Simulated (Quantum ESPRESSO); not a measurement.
# Bands by layer and vacuum level of monolayer H-MoS2, strain -3 %

How far below the vacuum do the levels of monolayer H-MoS2, strain -3 % lie, and where along the normal do they sit?

Program: Quantum ESPRESSO 7.5. Level of theory: DFT, PBEsol, plane waves, ultrasoft GBRV pseudopotentials, scalar-relativistic. Results are calculated unless marked as measured.

The database entry behind the starting cell differs from later determinations by our own check (about 0.3 % long), so it need not match the best structure at ambient conditions.

**1. Starting point**

The structure is hexagonal, space group P6_3/mmc (No. 194). Conventional cell: a = 3.169 Å, b = 3.169 Å, c = 12.324 Å, α = 90.00°, β = 90.00°, γ = 120.00°. Mo has 6 S at 2.41 Å nearest. Nearest to S lie 3 Mo at 2.41 Å. Farther neighbours and most contacts between anions are not listed.

Coordinates:

```
Mo S
1.0
     3.16900    0.00000    0.00000
    -1.58450    2.74443    0.00000
     0.00000    0.00000   12.32400
Mo S
2 4
Direct
  0.66667 0.33333 0.75000
  0.33333 0.66667 0.25000
  0.66667 0.33333 0.37700
  0.33333 0.66667 0.87700
  0.66667 0.33333 0.12300
  0.33333 0.66667 0.62300
```

**2. Projected DOS and spectra**

projwfc.x splits the states by atom and shell, which the spectra need, since each shell has its own cross section.

projwfc.in

```
&projwfc
  prefix = 'pes'
  outdir = './tmp'
  filpdos = 'pes'
  ngauss = 0
  degauss = 0.00735
  DeltaE = 0.05
  Emin = -18.74
  Emax = 23.26
/
```

Launch:

```
OMP_NUM_THREADS=1 mpirun -n 4 projwfc.x -nk 4 -in projwfc.in > projwfc.out
```

What it wrote:

```text
Program PROJWFC v.7.5 starts

     This program is part of the open-source Quantum ESPRESSO suite
     for quantum simulation of materials; please cite
         "P. Giannozzi et al., J. Phys.:Condens. Matter 21 395502 (2009);
         "P. Giannozzi et al., J. Phys.:Condens. Matter 29 465901 (2017);
         "P. Giannozzi et al., J. Chem. Phys. 152 154105 (2020);
          URL
     in publications or presentations arising from this work. More details at

     Parallel version (MPI & OpenMP), running on       4 processor cores
     Number of MPI processes:                 4
     Threads/MPI process:                     1

     MPI processes distributed on     1 nodes
     K-points division:     npool     =       4
     247858 MiB available memory on the printing compute node when the environment starts

     ./tmp/pes.save/

     IMPORTANT: XC functional enforced from input :
     Exchange-correlation= PBESOL
                           (   1   4  10   8   0   0   0)
     Any further DFT definition will be discarded
     Please, verify this is what you really want

     G-vector sticks info
     --------------------
     sticks:   dense  smooth     PW     G-vecs:    dense   smooth      PW
     Sum         499     397    121                34659    24645    4289

     Using Slab Decomposition

     negative rho (up, down):  2.589E-04 0.000E+00

     Gaussian broadening (read from input): ngauss,degauss=   0    0.007350

     Calling projwave ....
     Subspace diagonalization in iterative solution of the eigenvalue problem:
     a serial algorithm will be used

  Problem Sizes
  natomwfc =           42
  nbnd     =           38
  nkstot   =           57
  npwx     =         3132
  nkb      =          108

     Atomic states used for projection
     (read from pseudopotential files):

     state #   1: atom   1 (Mo ), wfc  1 (l=0 m= 1)
     state #   2: atom   1 (Mo ), wfc  2 (l=1 m= 1)
     state #   3: atom   1 (Mo ), wfc  2 (l=1 m= 2)
     state #   4: atom   1 (Mo ), wfc  2 (l=1 m= 3)
     state #   5: atom   1 (Mo ), wfc  3 (l=2 m= 1)
     state #   6: atom   1 (Mo ), wfc  3 (l=2 m= 2)
     state #   7: atom   1 (Mo ), wfc  3 (l=2 m= 3)
     state #   8: atom   1 (Mo ), wfc  3 (l=2 m= 4)
     state #   9: atom   1 (Mo ), wfc  3 (l=2 m= 5)
     state #  10: atom   1 (Mo ), wfc  4 (l=0 m= 1)
     state #  11: atom   1 (Mo ), wfc  5 (l=1 m= 1)
     state #  12: atom   1 (Mo ), wfc  5 (l=1 m= 2)
     state #  13: atom   1 (Mo ), wfc  5 (l=1 m= 3)
     state #  14: atom   2 (Mo ), wfc  1 (l=0 m= 1)
     state #  15: atom   2 (Mo ), wfc  2 (l=1 m= 1)
     state #  16: atom   2 (Mo ), wfc  2 (l=1 m= 2)
     state #  17: atom   2 (Mo ), wfc  2 (l=1 m= 3)
     state #  18: atom   2 (Mo ), wfc  3 (l=2 m= 1)
     state #  19: atom   2 (Mo ), wfc  3 (l=2 m= 2)
     state #  20: atom   2 (Mo ), wfc  3 (l=2 m= 3)
     state #  21: atom   2 (Mo ), wfc  3 (l=2 m= 4)
     state #  22: atom   2 (Mo ), wfc  3 (l=2 m= 5)
     state #  23: atom   2 (Mo ), wfc  4 (l=0 m= 1)
     state #  24: atom   2 (Mo ), wfc  5 (l=1 m= 1)
     state #  25: atom   2 (Mo ), wfc  5 (l=1 m= 2)
     state #  26: atom   2 (Mo ), wfc  5 (l=1 m= 3)
     state #  27: atom   3 (S  ), wfc  1 (l=0 m= 1)
     state #  28: atom   3 (S  ), wfc  2 (l=1 m= 1)
     state #  29: atom   3 (S  ), wfc  2 (l=1 m= 2)
     state #  30: atom   3 (S  ), wfc  2 (l=1 m= 3)
     state #  31: atom   4 (S  ), wfc  1 (l=0 m= 1)
     state #  32: atom   4 (S  ), wfc  2 (l=1 m= 1)
     state #  33: atom   4 (S  ), wfc  2 (l=1 m= 2)
     state #  34: atom   4 (S  ), wfc  2 (l=1 m= 3)
     state #  35: atom   5 (S  ), wfc  1 (l=0 m= 1)
     state #  36: atom   5 (S  ), wfc  2 (l=1 m= 1)
     state #  37: atom   5 (S  ), wfc  2 (l=1 m= 2)
     state #  38: atom   5 (S  ), wfc  2 (l=1 m= 3)
     state #  39: atom   6 (S  ), wfc  1 (l=0 m= 1)
     state #  40: atom   6 (S  ), wfc  2 (l=1 m= 1)
     state #  41: atom   6 (S  ), wfc  2 (l=1 m= 2)
     state #  42: atom   6 (S  ), wfc  2 (l=1 m= 3)

 k =   0.0000000000  0.0000000000  0.0000000000
==== e(   1) =   -50.54959 eV ====
     psi = 0.481*[#   1]+0.481*[#  14]+0.006*[#  10]+0.006*[#  23]+0.005*[#  28]
          +0.005*[#  32]+0.005*[#  36]+0.005*[#  40]
    |psi|^2 = 1.000
==== e(   2) =   -50.54957 eV ====
     psi = 0.482*[#   1]+0.482*[#  14]+0.007*[#  10]+0.007*[#  23]+0.004*[#  28]
          +0.004*[#  32]+0.004*[#  36]+0.004*[#  40]
    |psi|^2 = 1.000
==== e(   3) =   -24.72479 eV ====
     psi = 0.487*[#   2]+0.487*[#  15]+0.004*[#  11]+0.004*[#  24]+0.002*[#  27]
          +0.002*[#  28]+0.002*[#  31]+0.002*[#  32]+0.002*[#  35]+0.002*[#  36]
          +0.002*[#  39]+0.002*[#  40]
    |psi|^2 = 1.000
==== e(   4) =   -24.72468 eV ====
     psi = 0.487*[#   2]+0.487*[#  15]+0.005*[#  11]+0.005*[#  24]+0.002*[#  27]
          +0.002*[#  28]+0.002*[#  31]+0.002*[#  32]+0.002*[#  35]+0.002*[#  36]
          +0.002*[#  39]+0.002*[#  40]
    |psi|^2 = 1.000
==== e(   5) =   -24.49529 eV ====
     psi = 0.243*[#   3]+0.243*[#   4]+0.243*[#  16]+0.243*[#  17]+0.006*[#  12]
          +0.006*[#  13]+0.006*[#  25]+0.006*[#  26]
    |psi|^2 = 1.000
==== e(   6) =   -24.49529 eV ====
     psi = 0.243*[#   3]+0.243*[#   4]+0.243*[#  16]+0.243*[#  17]+0.006*[#  12]
          +0.006*[#  13]+0.006*[#  25]+0.006*[#  26]
    |psi|^2 = 1.000
==== e(   7) =   -24.49526 eV ====
     psi = 0.243*[#   3]+0.243*[#   4]+0.243*[#  16]+0.243*[#  17]+0.006*[#  12]
          +0.006*[#  13]+0.006*[#  25]+0.006*[#  26]
    |psi|^2 = 1.000
==== e(   8) =   -24.49526 eV ====
     psi = 0.243*[#   3]+0.243*[#   4]+0.243*[#  16]+0.243*[#  17]+0.006*[#  12]
          +0.006*[#  13]+0.006*[#  25]+0.006*[#  26]
    |psi|^2 = 1.000
==== e(   9) =    -4.05343 eV ====
     psi = 0.206*[#  10]+0.206*[#  23]+0.141*[#  27]+0.141*[#  31]+0.141*[#  35]
          +0.141*[#  39]+0.008*[#   1]+0.008*[#  14]+0.001*[#   5]+0.001*[#  18]

    |psi|^2 = 0.999
==== e(  10) =    -3.77935 eV ====
     psi = 0.194*[#  10]+0.194*[#  23]+0.142*[#  27]+0.142*[#  31]+0.142*[#  35]
          +0.142*[#  39]+0.009*[#   1]+0.009*[#  14]+0.007*[#  28]+0.007*[#  32]
          +0.007*[#  36]+0.007*[#  40]
    |psi|^2 = 0.999
==== e(  11) =    -2.83008 eV ====
     psi = 0.230*[#  11]+0.230*[#  24]+0.130*[#  27]+0.130*[#  31]+0.130*[#  35]
          +0.130*[#  39]+0.009*[#   2]+0.009*[#  15]
    |psi|^2 = 0.999
==== e(  12) =    -2.37740 eV ====
     psi = 0.198*[#  11]+0.198*[#  24]+0.146*[#  27]+0.146*[#  31]+0.146*[#  35]
          +0.146*[#  39]+0.009*[#   2]+0.009*[#  15]
    |psi|^2 = 0.999
==== e(  13) =     3.98810 eV ====
     psi = 0.162*[#  28]+0.162*[#  32]+0.162*[#  36]+0.162*[#  40]+0.119*[#   5]
          +0.119*[#  18]+0.019*[#  10]+0.019*[#  23]+0.012*[#  27]+0.012*[#  31]
[...]
+0.052*[#  30]+0.052*[#  33]+0.052*[#  34]+0.052*[#  37]+0.052*[#  38]
          +0.052*[#  41]+0.052*[#  42]
[...]
+0.069*[#  40]+0.002*[#  10]+0.002*[#  23]
[...]
+0.004*[#  15]+0.002*[#  27]+0.002*[#  31]+0.002*[#  35]+0.002*[#  39]

[...]
+0.003*[#  10]+0.003*[#  23]+0.001*[#   1]+0.001*[#  14]
[...]
+0.070*[#  41]+0.070*[#  42]
[...]
+0.070*[#  41]+0.070*[#  42]
[...]
+0.071*[#  41]+0.071*[#  42]
[...]
+0.071*[#  41]+0.071*[#  42]
[...]
+0.004*[#  26]
[...]
+0.004*[#  26]
[...]
+0.004*[#  26]
[...]
+0.004*[#  26]
[...]
+0.080*[#  39]
[...]
k =   0.0000000000  0.0000000000  0.0642851347
[...]
+0.005*[#  32]+0.005*[#  36]+0.005*[#  40]
[...]
+0.005*[#  32]+0.005*[#  36]+0.005*[#  40]
[...]
+0.006*[#  13]+0.006*[#  25]+0.006*[#  26]
[...]
+0.006*[#  13]+0.006*[#  25]+0.006*[#  26]
[...]
+0.006*[#  13]+0.006*[#  25]+0.006*[#  26]
[...]
+0.006*[#  13]+0.006*[#  25]+0.006*[#  26]
[...]
+0.002*[#  28]+0.002*[#  32]+0.002*[#  36]+0.002*[#  40]
[...]
+0.006*[#  28]+0.006*[#  32]+0.006*[#  36]+0.006*[#  40]
[...]
+0.001*[#  24]
[...]
+0.002*[#  24]
[...]
+0.001*[#  23]
[...]
+0.002*[#  11]+0.002*[#  24]+0.001*[#   2]+0.001*[#  15]
[...]
+0.002*[#  10]+0.002*[#  23]+0.001*[#   1]+0.001*[#  14]
[...]
+0.002*[#  22]
[...]
+0.002*[#  22]
[...]
+0.004*[#  26]
[...]
+0.004*[#  26]
[...]
k =   0.0000000000  0.0000000000 -0.1285702694
[...]
+0.005*[#  32]+0.005*[#  36]+0.005*[#  40]
[...]
+0.004*[#  28]+0.004*[#  32]+0.004*[#  36]+0.004*[#  40]
[...]
+0.004*[#  28]+0.004*[#  32]+0.004*[#  36]+0.004*[#  40]
[...]
+0.003*[#  24]
[...]
+0.003*[#  24]
[...]
+0.002*[#  23]
[...]
+0.002*[#  23]
[...]
k =   0.0000000000  0.0962250449  0.0000000000
[...]
+0.009*[#   1]+0.009*[#  14]+0.001*[#   5]+0.001*[#  18]
[...]
+0.003*[#  35]+0.003*[#  39]+0.002*[#   2]+0.002*[#  15]
[...]
+0.002*[#   8]+0.002*[#   9]+0.002*[#  21]+0.002*[#  22]
[...]
+0.004*[#  31]+0.004*[#  35]+0.004*[#  39]+0.003*[#  24]
[...]
+0.002*[#  13]+0.002*[#  23]+0.002*[#  25]+0.002*[#  26]
[...]
+0.004*[#  37]+0.004*[#  38]+0.004*[#  41]+0.004*[#  42]
[...]
+0.004*[#  37]+0.004*[#  38]+0.004*[#  41]+0.004*[#  42]
[...]
k =   0.0000000000  0.0962250449  0.0642851347
[...]
k =   0.0000000000  0.0962250449 -0.1285702694
[...]
k =   0.0000000000  0.1924500897  0.0000000000
[...]
+0.001*[#  39]+0.001*[#  10]+0.001*[#  23]
[...]
+0.002*[#  13]+0.002*[#  25]+0.002*[#  26]
[...]
k =   0.0000000000  0.1924500897  0.0642851347
[...]
+0.005*[#  13]+0.005*[#  25]+0.005*[#  26]
[...]
+0.005*[#  13]+0.005*[#  25]+0.005*[#  26]
[...]
+0.002*[#  27]+0.002*[#  31]+0.002*[#  35]+0.002*[#  39]
[...]
+0.001*[#   6]+0.001*[#   7]+0.001*[#  19]+0.001*[#  20]
[...]
+0.001*[#  15]
[...]
+0.002*[#  13]+0.002*[#  25]+0.002*[#  26]
[...]
+0.010*[#  19]+0.010*[#  20]+0.010*
[... cut ...]
[...]
+0.001*[#  18]
[...]
+0.001*[#  18]
[...]
+0.002*[#  20]
[...]
+0.002*[#  20]
[...]
k =   0.2500000000  0.5292377467  0.0000000000
[...]
+0.001*[#  26]
[...]
+0.001*[#  26]
[...]
psi = 0.245*[#   3]+0.245*[#   4]+0.245*[#  16]+0.245*[#  17]
[...]
+0.003*[#  16]+0.003*[#  17]
[...]
+0.001*[#  28]+0.001*[#  32]+0.001*[#  36]+0.001*[#  40]
[...]
+0.002*[#  31]+0.002*[#  35]+0.002*[#  39]
[...]
+0.001*[#  31]+0.001*[#  35]+0.001*[#  39]
[...]
+0.002*[#  16]+0.002*[#  17]
[...]
+0.001*[#  16]+0.001*[#  17]
[...]
+0.003*[#  35]+0.003*[#  39]+0.002*[#   2]+0.002*[#  15]
[...]
+0.002*[#   5]+0.002*[#  18]
[...]
+0.002*[#  16]+0.002*[#  17]
[...]
+0.022*[#  35]+0.022*[#  39]
[...]
+0.015*[#  35]+0.015*[#  39]+0.002*[#   2]+0.002*[#  15]
[...]
+0.003*[#  28]+0.003*[#  32]+0.003*[#  36]+0.003*[#  40]
[...]
+0.002*[#  28]+0.002*[#  32]+0.002*[#  36]+0.002*[#  40]
[...]
|psi|^2 = 0.982
==== e(  28) =    12.22617 eV ====
     psi = 0.340*[#   5]+0.340*[#  18]+0.028*[#   8]+0.028*[#   9]+0.028*[#  21]
[...]
+0.001*[#  12]+0.001*[#  13]+0.001*[#  25]+0.001*[#  26]
    |psi|^2 = 0.984
==== e(  29) =    12.82362 eV ====
     psi = 0.120*[#   6]+0.120*[#   7]+0.120*[#  19]+0.120*[#  20]+0.048*[#  29]
[...]
+0.048*[#  41]+0.048*[#  42]
    |psi|^2 = 0.872
==== e(  30) =    13.39002 eV ====
     psi = 0.164*[#   8]+0.164*[#   9]+0.164*[#  21]+0.164*[#  22]+0.054*[#  28]
[...]
+0.001*[#  38]+0.001*[#  41]+0.001*[#  42]
    |psi|^2 = 0.957
==== e(  31) =    13.61242 eV ====
     psi = 0.164*[#   8]+0.164*[#   9]+0.164*[#  21]+0.164*[#  22]+0.063*[#  28]
[...]
+0.002*[#  42]
    |psi|^2 = 0.975
==== e(  32) =    13.80424 eV ====
     psi = 0.126*[#   6]+0.126*[#   7]+0.126*[#  19]+0.126*[#  20]+0.052*[#  29]
[...]
+0.002*[#  40]+0.001*[#  27]+0.001*[#  31]+0.001*[#  35]+0.001*[#  39]
          +0.001*[#  11]+0.001*[#  24]
    |psi|^2 = 0.937
==== e(  33) =    14.71250 eV ====
     psi = 0.138*[#   6]+0.138*[#   7]+0.138*[#  19]+0.138*[#  20]+0.072*[#  28]
          +0.072*[#  32]+0.072*[#  36]+0.072*[#  40]+0.025*[#  27]+0.025*[#  31]
          +0.025*[#  35]+0.025*[#  39]+0.003*[#  29]+0.003*[#  30]+0.003*[#  33]
          +0.003*[#  34]+0.003*[#  37]+0.003*[#  38]+0.003*[#  41]+0.003*[#  42]

    |psi|^2 = 0.961
==== e(  34) =    15.24919 eV ====
     psi = 0.133*[#   6]+0.133*[#   7]+0.133*[#  19]+0.133*[#  20]+0.085*[#  28]
          +0.085*[#  32]+0.085*[#  36]+0.085*[#  40]+0.021*[#  27]+0.021*[#  31]
          +0.021*[#  35]+0.021*[#  39]+0.004*[#  29]+0.004*[#  30]+0.004*[#  33]
          +0.004*[#  34]+0.004*[#  37]+0.004*[#  38]+0.004*[#  41]+0.004*[#  42]

    |psi|^2 = 0.987
==== e(  35) =    16.82751 eV ====
     psi = 0.054*[#  12]+0.054*[#  13]+0.054*[#  25]+0.054*[#  26]+0.037*[#  10]
          +0.037*[#  23]+0.017*[#   8]+0.017*[#   9]+0.017*[#  21]+0.017*[#  22]
          +0.006*[#  29]+0.0
```

The job ended after 1.8 s (4 MPI ranks of Arm Neoverse V2, shared host; 7.3 s of CPU time).

Numbers from this step:

```yaml
zero_of_energy: valence-band maximum
gap_from_the_dos_mesh: 0.845 eV
share_of_occupied_states_in_no_projected_shell: 0.0072 of the occupied states in the window
```

The DOS has structure finer than the step of the table below, so its rows give means over 1 eV, whole bins alone (the curve runs from -16.7 to 6.63 eV). Peaks (eV: height): total -12.8: 9.68, -3.8: 8.88, 1.6: 9.41, 2.0: 10.5; S 3p -5.7: 4.26, -4.5: 3.91, -3.8: 5.14, -2.5: 5.28; Mo 4d -3.8: 3.11, -1.5: 4.4, 1.6: 6.38, 2.0: 6.19; S 3s -12.8: 7.3; Mo 5p -13.3: 1.32, -13.0: 1.37, -3.8: 0.360, -3.0: 0.298.

Table of DOS by E, zero at the valence-band maximum; means over each step; values in states/eV/cell:

```csv
E (eV),total,S 3p,Mo 4d,S 3s,Mo 5p,Mo 5s
-16,0,0,0,0,0,0
-15,0.330,0.00554,0.00185,0.179,0.0389,0.105
-14,1.41,0.0295,0.0318,0.785,0.361,0.204
-13,6.10,0.0794,0.604,4.32,0.989,0.109
-12,0.156,0.00128,0.0246,0.124,0.00565,1.7e-4
-11,0,0,0,0,0,0
-10,0,0,0,0,0,0
-9,0,0,0,0,0,0
-8,0,0,0,0,0,0
-7,0.315,0.201,0.0639,0.00844,0.0151,0.0242
-6,4.93,3.02,1.40,0.0833,0.208,0.188
-5,3.66,2.21,0.958,0.197,0.173,0.0954
-4,5.93,3.37,1.90,0.237,0.258,0.107
-3,4.57,2.62,1.61,0.102,0.164,0.0240
-2,5.11,3.43,1.29,0.118,0.194,0.0172
-1,3.36,1.14,2.00,0.0528,0.107,0.0190
0,0.131,0.0489,0.0726,0.00604,0.00101,0.00106
1,2.02,0.556,1.32,0.0374,0.0166,0.0222
2,7.82,2.54,4.74,0.141,0.0830,0.0549
3,3.95,1.62,1.97,0.121,0.0438,0.00411
4,2.21,0.921,1.06,0.115,0.0165,0.00288
5,0.151,0.0124,0.00819,0.00675,0.00522,0.0624
6,1.49,0.144,0.0706,0.0660,0.169,0.442
```

Recipe: projected DOS times atomic cross section and asymmetry factor (unpolarised light, 54.7° from the beam), occupied states only, a Lorentzian width of 0.05 eV growing by 0.05 eV per eV of binding energy, and a resolution of 0.2 eV. Curves are cut 10 eV under the photon energy, above any shell that the free atom's threshold puts out of reach, or at the lower edge of the window: 11.2 eV at 21.2 eV, 16.7 eV at 100 eV, 16.7 eV at 400 eV, 16.7 eV at 1486.7 eV and 16.7 eV at 5950 eV. Matrix elements of the solid and inelastic losses aren't modelled, nor non-dipole terms, which matter above 3 keV.

Share of each shell in the spectrum's area (%), by photon energy:

| shell | 21.2 eV | 100 eV | 400 eV | 1486.7 eV | 5950 eV |
| --- | --- | --- | --- | --- | --- |
| Mo 5s | 0.0 | 0.4 | 0.4 | 1.0 | 3.7 |
| Mo 5p | 0.2 | 0.2 | 0.4 | 1.0 | 2.0 |
| Mo 4d | 72.8 | 6.9 | 46.3 | 44.2 | 22.8 |
| S 3s | 0.0 | 23.8 | 18.7 | 32.0 | 59.8 |
| S 3p | 27.0 | 68.6 | 34.2 | 21.8 | 11.7 |

Cross sections used, in Mb an electron:

| shell | 21.2 eV | 100 eV | 400 eV | 1486.7 eV | 5950 eV |
| --- | --- | --- | --- | --- | --- |
| Mo 5s | 0.022 | 0.014 | 0.0020 | 2.2e-4 | 1.5e-5 |
| Mo 5p | 0.086 | 0.0028 | 7.0e-4 | 7.5e-5 | 2.8e-6 |
| Mo 4d | 5.0 | 0.021 | 0.020 | 8.4e-4 | 8.0e-6 |
| S 3s | - | 0.12 | 0.013 | 9.8e-4 | 3.4e-5 |
| S 3p | 1.1 | 0.13 | 0.0092 | 2.5e-4 | 2.5e-6 |

(Part 1 of 4 ends here.)

[Logs are printed without paths, hosts, clocks, repeated set-up lines and the standing remarks that a program may print on its own settings, such as how far it seeks lower states.]

[Hosts, paths, dates, database ids (printed as entryN), source tags and the programs' standing remarks are cut or masked in the printed files.]

[Maps of the electrostatic potential energy from the unnamed code leave out the sawtooth potential of an applied field or a dipole correction, so their vacuum need not be flat; work functions include it.]
